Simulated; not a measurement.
# MgF2 (Sellaite, P4_2/mnm): mode 9 Eg against volume, fitted and tested on a withheld row

System: MgF2 (Sellaite, P4_2/mnm), 4 F and 2 Mg in the cell. From the study “Phonons of MgF2 (Sellaite, P4_2/mnm) against volume”.

Method: DFT LDA, scalar-relativistic, plane waves, PAW; PAW set soft_1. Settings shared by all rows: cutoff 420 eV. These are harmonic frequencies at zero temperature: anharmonic shifts, linewidths and thermal expansion are left out. The PAW files were made for PBE; the program adapts parts of them to the functional of the run, but their partial waves stay those of PBE, an approximation that was not tested in this session. Only the zone centre was solved, so an instability at another wavevector cannot show here.

Without the LO-TO term; each mode is tracked from rest by its pattern, and modes that stay within 0.3 cm⁻¹ of each other stand once; the 10 lowest of 11 levels; imaginary frequencies occur in the series; shape and atoms are relaxed in each cell where symmetry leaves them free.

Results; the value marked ? is withheld:

```csv
volume (Å³/atom),mode 9 Eg (cm⁻¹)
9.3873,360.14
9.5959,347.63
9.8045,335.70
10.013,324.36
10.222,313.51
10.326,308.29
10.43,303.18
10.639,?
10.848,284.11
11.056,275.31
```

Q: What mode 9 Eg should the row at volume = 10.639 Å³/atom hold? Fit a suitable law to the other rows.

**Law.** A mode obeys ln ω = const − γ ln V where its Grüneisen parameter γ is constant; over this range γ drifts, so a cubic in u = ln(V/10.326) is fitted. In symbols, ln ω = c0 + c1 u + c2 u² + c3 u³, with mode 9 Eg in cm⁻¹.

**Fit.** Least squares on 9 rows gives c0 = 5.731, c1 = -1.654, c2 = -0.1142 and c3 = 1.327.

```csv
volume (Å³/atom),ln ω,computed,fit,computed − fit
9.3873,5.8865,360.14,360.125,0.015
9.5959,5.8511,347.63,347.634,-0.004
9.8045,5.8162,335.70,335.702,-0.002
10.013,5.7819,324.36,324.331,0.029
10.222,5.7478,313.51,313.478,0.032
10.326,5.7310,308.29,308.277,0.013
10.43,5.7143,303.18,303.207,-0.027
10.848,5.6494,284.11,284.096,0.014
11.056,5.6179,275.31,275.313,-0.003
```

At u = 0 the slope gives γ = −c1 = 1.65, and γ changes by −2 c2 = 0.228 per unit of ln V.

**Prediction.** At volume = 10.639 Å³/atom, the fit gives ln ω = 5.6815, so the law predicts 293.402 cm⁻¹. The computed value is 293.41 cm⁻¹, 0.008 above the prediction (under 0.1 % of it). The row lies between fitted rows, so this is an interpolation.

Measured cost of this study's runs, whether or not they are used above (LDA, MgF2, 6 atoms, cutoff 420 eV), all on 4 threads of Intel Xeon 6975P-C (Granite Rapids), shared host:

| run | k-mesh | runs | wall time |
| --- | --- | --- | --- |
| cell relaxation | 6×6×8 | 1 | 5.1 s |
| cell relaxation | 8×8×8 | 10 | 2.8 to 6.2 s each |
| DFPT phonons and Raman tensors | 8×8×8 | 1 | 2 min |
| DFPT phonons | 8×8×8 | 9 | 40 to 46 s each |

[Logs are printed without paths, hosts, clocks, repeated set-up lines and the standing remarks that a program may print on its own settings, such as how far it seeks lower states.]

[Hosts, paths, dates, database ids (printed as entryN), source tags and the programs' standing remarks are cut or masked in the printed files.]
